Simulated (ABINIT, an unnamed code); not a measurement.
# A GW chain in ABINIT: SrClF (P4/nmm), part 3 of 3

Aim: the G0W0 gap of SrClF (P4/nmm) on LDA, step by step.

ABINIT 10.8.3; LDA and many-body steps on it, plane waves. Known limits of the many-body steps: not at the basis limit; no spin-orbit coupling; coarse k mesh.

So far. Step 3 (Bands along the symmetry lines): The gap is 5.614 eV, as in the run before at this level. Step 4 (Empty states on the mesh, 4×4×2 mesh, 320 bands): On this mesh the gap is 5.614 eV.

## 5. Screening, 4×4×2 mesh, 292 bands, screening to 217.7 eV

The RPA dielectric matrix is built and inverted for each q.

This step: RPA screening on LDA, plane waves, norm-conserving pseudopotentials.

run.abi

```
acell 3*1.0 Angstrom
rprim 
  4.125900000000 0.000000000000 0.000000000000
  0.000000000000 4.125900000000 0.000000000000
  0.000000000000 0.000000000000 6.957900000000
ntypat 3
znucl 38 17 9
natom 6
typat 1 1 2 2 3 3
xred 
  0.500000000000 0.000000000000 0.201500000000
  0.000000000000 0.500000000000 0.798500000000
  0.500000000000 0.000000000000 0.642900000000
  0.000000000000 0.500000000000 0.357100000000
  0.000000000000 0.000000000000 0.000000000000
  0.500000000000 0.500000000000 0.000000000000
pp_dirpath "pseudos"
pseudos "Sr.upf, Cl.upf, F.upf"
ecut 36
ngkpt 4 4 2
nshiftk 1
shiftk 0 0 0
kptopt 1
chksymbreak 0
istwfk *1
occopt 1
irdwfk 1
optdriver 3
nband 292
ecuteps 8
inclvkb 2
awtr 1
symchi 1
indata_prefix "in"
outdata_prefix "out"
tmpdata_prefix "tmp"
```

Started as:

```bash
$ OMP_NUM_THREADS=1 mpirun -n 4 abinit run.abi > log
```

Numbers of over 12 decimals in the logs are rounded to 6 here.

The program printed:

```text
.Version 10.8.3 of ABINIT. v10.8.2 released Aug 2026.

 Symmetries : space group P4/n m m (#129); Bravais tP (primitive tetrag.)
[... echo of the input left out ...]
== DATASET  1 ==================================================================
-   mpi_nproc: 4, omp_nthreads: 1 (-1 if OMP is not activated)

--- !DatasetInfo
iteration_state: {dtset: 1, }
dimensions: {natom: 6, nkpt: 12, mband: 292, nsppol: 1, nspinor: 1, nspden: 1, mpw: 8295, }
cutoff_energies: {ecut:  36.0, pawecutdg:  -1.0, }
electrons: {nelect:   4.80000000E+01, charge:   0.00000000E+00, occopt:   1.00000000E+00, tsmear:   1.00000000E-02, }

 SCREENING: Calculation of the susceptibility and dielectric matrices

 Based on a program developped by R.W. Godby, V. Olevano, G. Onida, and L. Reining.
 Incorporated in ABINIT by V. Olevano, G.-M. Rignanese, and M. Torrent.
.Using double precision arithmetic ; gwpc =  8

[... cell and pseudopotentials left out ...]
--------------------------------------------------------------------------------

 ==== K-mesh for the wavefunctions ====
 Number of points in the irreducible wedge :    12
[... list of points left out ...]
 Together with 16 symmetry operations and time-reversal symmetry
 yields    32 points in the full Brillouin Zone.

 ==== Q-mesh for the screening function ====
 Number of points in the irreducible wedge :    12
[... list of points left out ...]
 Together with 16 symmetry operations and time-reversal symmetry
 yields    32 points in the full Brillouin Zone.

 setmesh: FFT mesh size selected  =    32x   32x   54
          total number of points  =        55296

 vcoul_init : cutoff-mode = AUXILIARY_FUNCTION
 q-points for optical limit:   1
     1)      0.000010    0.000020    0.000030

- screening: taking advantage of time-reversal symmetry
- Maximum band index for partially occupied states nbvw = 24
- Remaining bands to be divided among processors   nbcw = 268
- Number of bands treated by each node ~67

 Number of electrons calculated from density =   48.0000; Expected =   48.0000
 average of density, n =  0.060052
 r_s =    1.5841
 omega_plasma =   23.6385 [eV]

 calculating chi0 at frequencies [eV] :
  1    0.000000E+00    0.000000E+00
  2    0.000000E+00    2.363851E+01

--------------------------------------------------------------------------------
  q-point number  1        q = ( 0.000000, 0.000000, 0.000000) [r.l.u.]
--------------------------------------------------------------------------------
[... chi0 elements left out ...]
 For q-point:  0.000010 0.000020 0.000030
  dielectric constant =   2.8532
  dielectric constant without local fields =   3.2698

  Average fulfillment of the sum rule on Im[epsilon] for q-point    1 :     77.75  [%]
[... wings left out ...]
  q-point number  2        q = ( 0.250000, 0.000000, 0.000000) [r.l.u.]
--------------------------------------------------------------------------------
[... chi0 elements left out ...]
  Average fulfillment of the sum rule on Im[epsilon] for q-point    2 :     82.10  [%]

 [... 10 further q-points ...]
```

Hardware: 4 MPI ranks of Arm Neoverse V1, shared host.

Numbers from this step:

| Item | Value |
| --- | --- |
| ε∞ with local fields, on this mesh, along the program's q direction | 2.853 |
| the same without local fields | 3.270 |
| plasma frequency | 23.64 eV |
| plane waves in the screening matrix | 829 |

Local fields lower ε∞ by 13 %. On a Γ-centred mesh this coarse the value itself is usually too large, while a short band sum pulls it down.

## 6. Self-energy, 4×4×2 mesh, 292 bands, screening to 217.7 eV

The self-energy is evaluated for the states that the input lists, and the levels follow from it, in one-shot runs by the linearised quasiparticle equation.

This step: G0W0 on LDA, plane waves, norm-conserving pseudopotentials.

Edit run.abi of step 5 so:

```diff
@@ -27,8 +27,15 @@
 irdwfk 1
-optdriver 3
+optdriver 4
 nband 292
+gwcalctyp 0
+ecutsigx 36
+symsigma 1
+nkptgw 1
+kptgw 
+  0.0000000000 0.0000000000 0.0000000000
+bdgw 
+  23 26
 ecuteps 8
-inclvkb 2
-awtr 1
-symchi 1
+irdscr 1
+ppmodel 1
 indata_prefix "in"
```

The program printed:

```text
.Version 10.8.3 of ABINIT. v10.8.2 released Aug 2026.

 Symmetries : space group P4/n m m (#129); Bravais tP (primitive tetrag.)
[... echo of the input left out ...]
== DATASET  1 ==================================================================
-   mpi_nproc: 4, omp_nthreads: 1 (-1 if OMP is not activated)

--- !DatasetInfo
iteration_state: {dtset: 1, }
dimensions: {natom: 6, nkpt: 12, mband: 292, nsppol: 1, nspinor: 1, nspden: 1, mpw: 8295, }
cutoff_energies: {ecut:  36.0, pawecutdg:  -1.0, }
electrons: {nelect:   4.80000000E+01, charge:   0.00000000E+00, occopt:   1.00000000E+00, tsmear:   1.00000000E-02, }

 SIGMA: Calculation of the GW corrections

 Based on a program developped by R.W. Godby, V. Olevano, G. Onida, and L. Reining.
 Incorporated in ABINIT by V. Olevano, G.-M. Rignanese, and M. Torrent.
.Using double precision arithmetic ; gwpc =  8

[... cell and pseudopotentials left out ...]
--------------------------------------------------------------------------------

 ==== K-mesh for the wavefunctions ====
 Number of points in the irreducible wedge :    12
[... list of points left out ...]
 Together with 16 symmetry operations and time-reversal symmetry
 yields    32 points in the full Brillouin Zone.

 ==== Q-mesh for screening function ====
 Number of points in the irreducible wedge :    12
[... list of points left out ...]
 Together with 16 symmetry operations and time-reversal symmetry
 yields    32 points in the full Brillouin Zone.

 vcoul_init : cutoff-mode = AUXILIARY_FUNCTION
 q-points for optical limit:   1
     1)      0.000010    0.000020    0.000030
 setmesh: FFT mesh size selected  =    48x   48x   75
          total number of points  =       172800

 Number of electrons calculated from density =   48.0000; Expected =   48.0000
 average of density, n =  0.060052
 r_s =    1.5841
 omega_plasma =   23.6385 [eV]

 === KS Band Gaps ===
  >>>> For spin  1
   Minimum direct gap =   5.6138 [eV], located at k-point      :   0.0000  0.0000  0.0000
   Fundamental gap    =   5.6138 [eV], Top of valence bands at :   0.0000  0.0000  0.0000
                                       Bottom of conduction at :   0.0000  0.0000  0.0000
 SIGMA fundamental parameters:
 PLASMON POLE MODEL  1
 number of plane-waves for SigmaX                 8295
 number of plane-waves for SigmaC and W            829
 number of plane-waves for wavefunctions          8295
 number of bands                                   292
 number of independent spin polarizations            1
 number of spinorial components                      1
 number of k-points in IBZ                          12
 number of q-points in IBZ                          12
 number of symmetry operations                      16
 number of k-points in BZ                           32
 number of q-points in BZ                           32
 number of frequencies for dSigma/dE                 9
 frequency step for dSigma/dE [eV]                0.25
 number of omega for Sigma on real axis              0
 max omega for Sigma on real axis  [eV]           0.00
 zcut for avoiding poles [eV]                     0.10

 EPSILON^-1 parameters (SCR file):
 dimension of the eps^-1 matrix on file            829
 dimension of the eps^-1 matrix used               829
 number of plane-waves for wavefunctions          8295
 number of bands                                   292
 number of q-points in IBZ                          12
 number of frequencies                               2
 number of real frequencies                          1
 number of imag frequencies                          1

 matrix elements of self-energy operator (all in [eV])

 Perturbative Calculation

--- !SelfEnergy_ee
iteration_state: {dtset: 1, }
kpoint     : [   0.000,    0.000,    0.000, ]
spin       : 1
KS_gap     :    5.614
QP_gap     :    8.877
Delta_QP_KS:    3.263
data: !SigmaeeData |
     Band     E0 <VxcDFT>   SigX SigC(E0)      Z dSigC/dE  Sig(E)    E-E0       E
       23   2.589 -14.696 -19.172   2.158   0.815  -0.227 -16.586  -1.890   0.699
       24   2.589 -14.696 -19.172   2.158   0.815  -0.227 -16.586  -1.890   0.699
       25   8.203  -9.633  -4.648  -3.395   0.864  -0.158  -8.260   1.374   9.576
       26   8.355 -10.055  -5.068  -3.586   0.859  -0.164  -8.852   1.203   9.558

== END DATASET(S) ==============================================================
================================================================================

 -outvars: echo values of variables after computation  --------
           etotal      0.0000000000E+00
            nband         292
             nkpt          12
          spgroup         129
 [... the other variables as echoed above ...]

 Calculation completed.
```

This step gave:

* G0W0 gap on the points computed: 8.859 eV
* starting gap on the mesh: 5.614 eV
* k of the valence top: 0, 0, 0
* k of the conduction bottom: 0, 0, 0
* Z at the valence top: 0.815
* Z at the conduction bottom: 0.859
* least direct G0W0 gap on the computed points: 8.859 eV

The gap on the mesh goes from 5.61 eV to 8.86 eV, a correction of +3.25 eV.

Limits: finite bands, cutoff and mesh; no spin-orbit coupling; coarse k mesh. v1 is the top filled band, c1 the lowest empty one. The levels before and after the correction (eV, zero at the valence-band top of each column):

```
           conduction bottom  valence top
Kohn-Sham               5.61         0.00
     G0W0               8.86         0.00
```

```
             level  energy (eV)
Kohn-Sham  Γ v2-v1        0.000
Kohn-Sham     Γ c1        5.614
Kohn-Sham     Γ c2        5.766
     G0W0  Γ v2-v1        0.000
     G0W0     Γ c1        8.877
     G0W0     Γ c2        8.859
```

## 8. Summary of results

```yaml
lda_gap: 5.61 eV, direct
g0w0_gap_on_the_mesh: 8.86 eV
gw_settings: 4×4×2 mesh, 292 bands, screening to 217.7 eV, Godby-Needs plasmon pole
known_limits: not at the basis limit; no spin-orbit coupling; coarse k mesh
```

G0W0 moves the gap on the mesh from 5.61 eV to 8.86 eV (+3.25 eV), with Z of 0.81 and 0.86 at the edges. Local fields lower the RPA ε∞ on this mesh from 3.27 to 2.85; a Γ-centred mesh this coarse tends to raise both, most where the direct gap is narrow, while a short band sum lowers them. Only 1 of the mesh's irreducible points was corrected, so a valley elsewhere could overtake. The dearest step here is «screening». Bands and cutoff are finite, so the gap is not at the basis limit. The miss can reach some tenths of an eV and take either sign; the mesh is an error of its own. In the G0W0 run levels were corrected at 1 k point alone, so a gap called «on the mesh» is the least over those, and an edge elsewhere would be missed. The 4×4×2 mesh is coarse for this cell, which bears on the long-range parts of exchange and screening. The many-body steps are scalar-relativistic: spin-orbit coupling is not in them.

[Paths, hosts, dates, memory and timing lines, banners, echoed tables and standing remarks are left out of the program output.]

[Logs are printed without paths, hosts, clocks, repeated set-up lines and the standing remarks that a program may print on its own settings, such as how far it seeks lower states.]

[Runs of the session that timed out or met a known fault of the program may be left out.]

[Hosts, paths, dates, database ids (printed as entryN), source tags and the programs' standing remarks are cut or masked in the printed files.]

[G0W0 gaps are taken among the corrected bands and points alone; a level outside them can change the order at an edge.]

[Where the unnamed code stands beside ABINIT at settings called matched, ABINIT's density can come from a denser mesh and the files from another edition; pairs whose starting gaps differed by over 0.03 eV were left out, so agreement reads better than it is.]
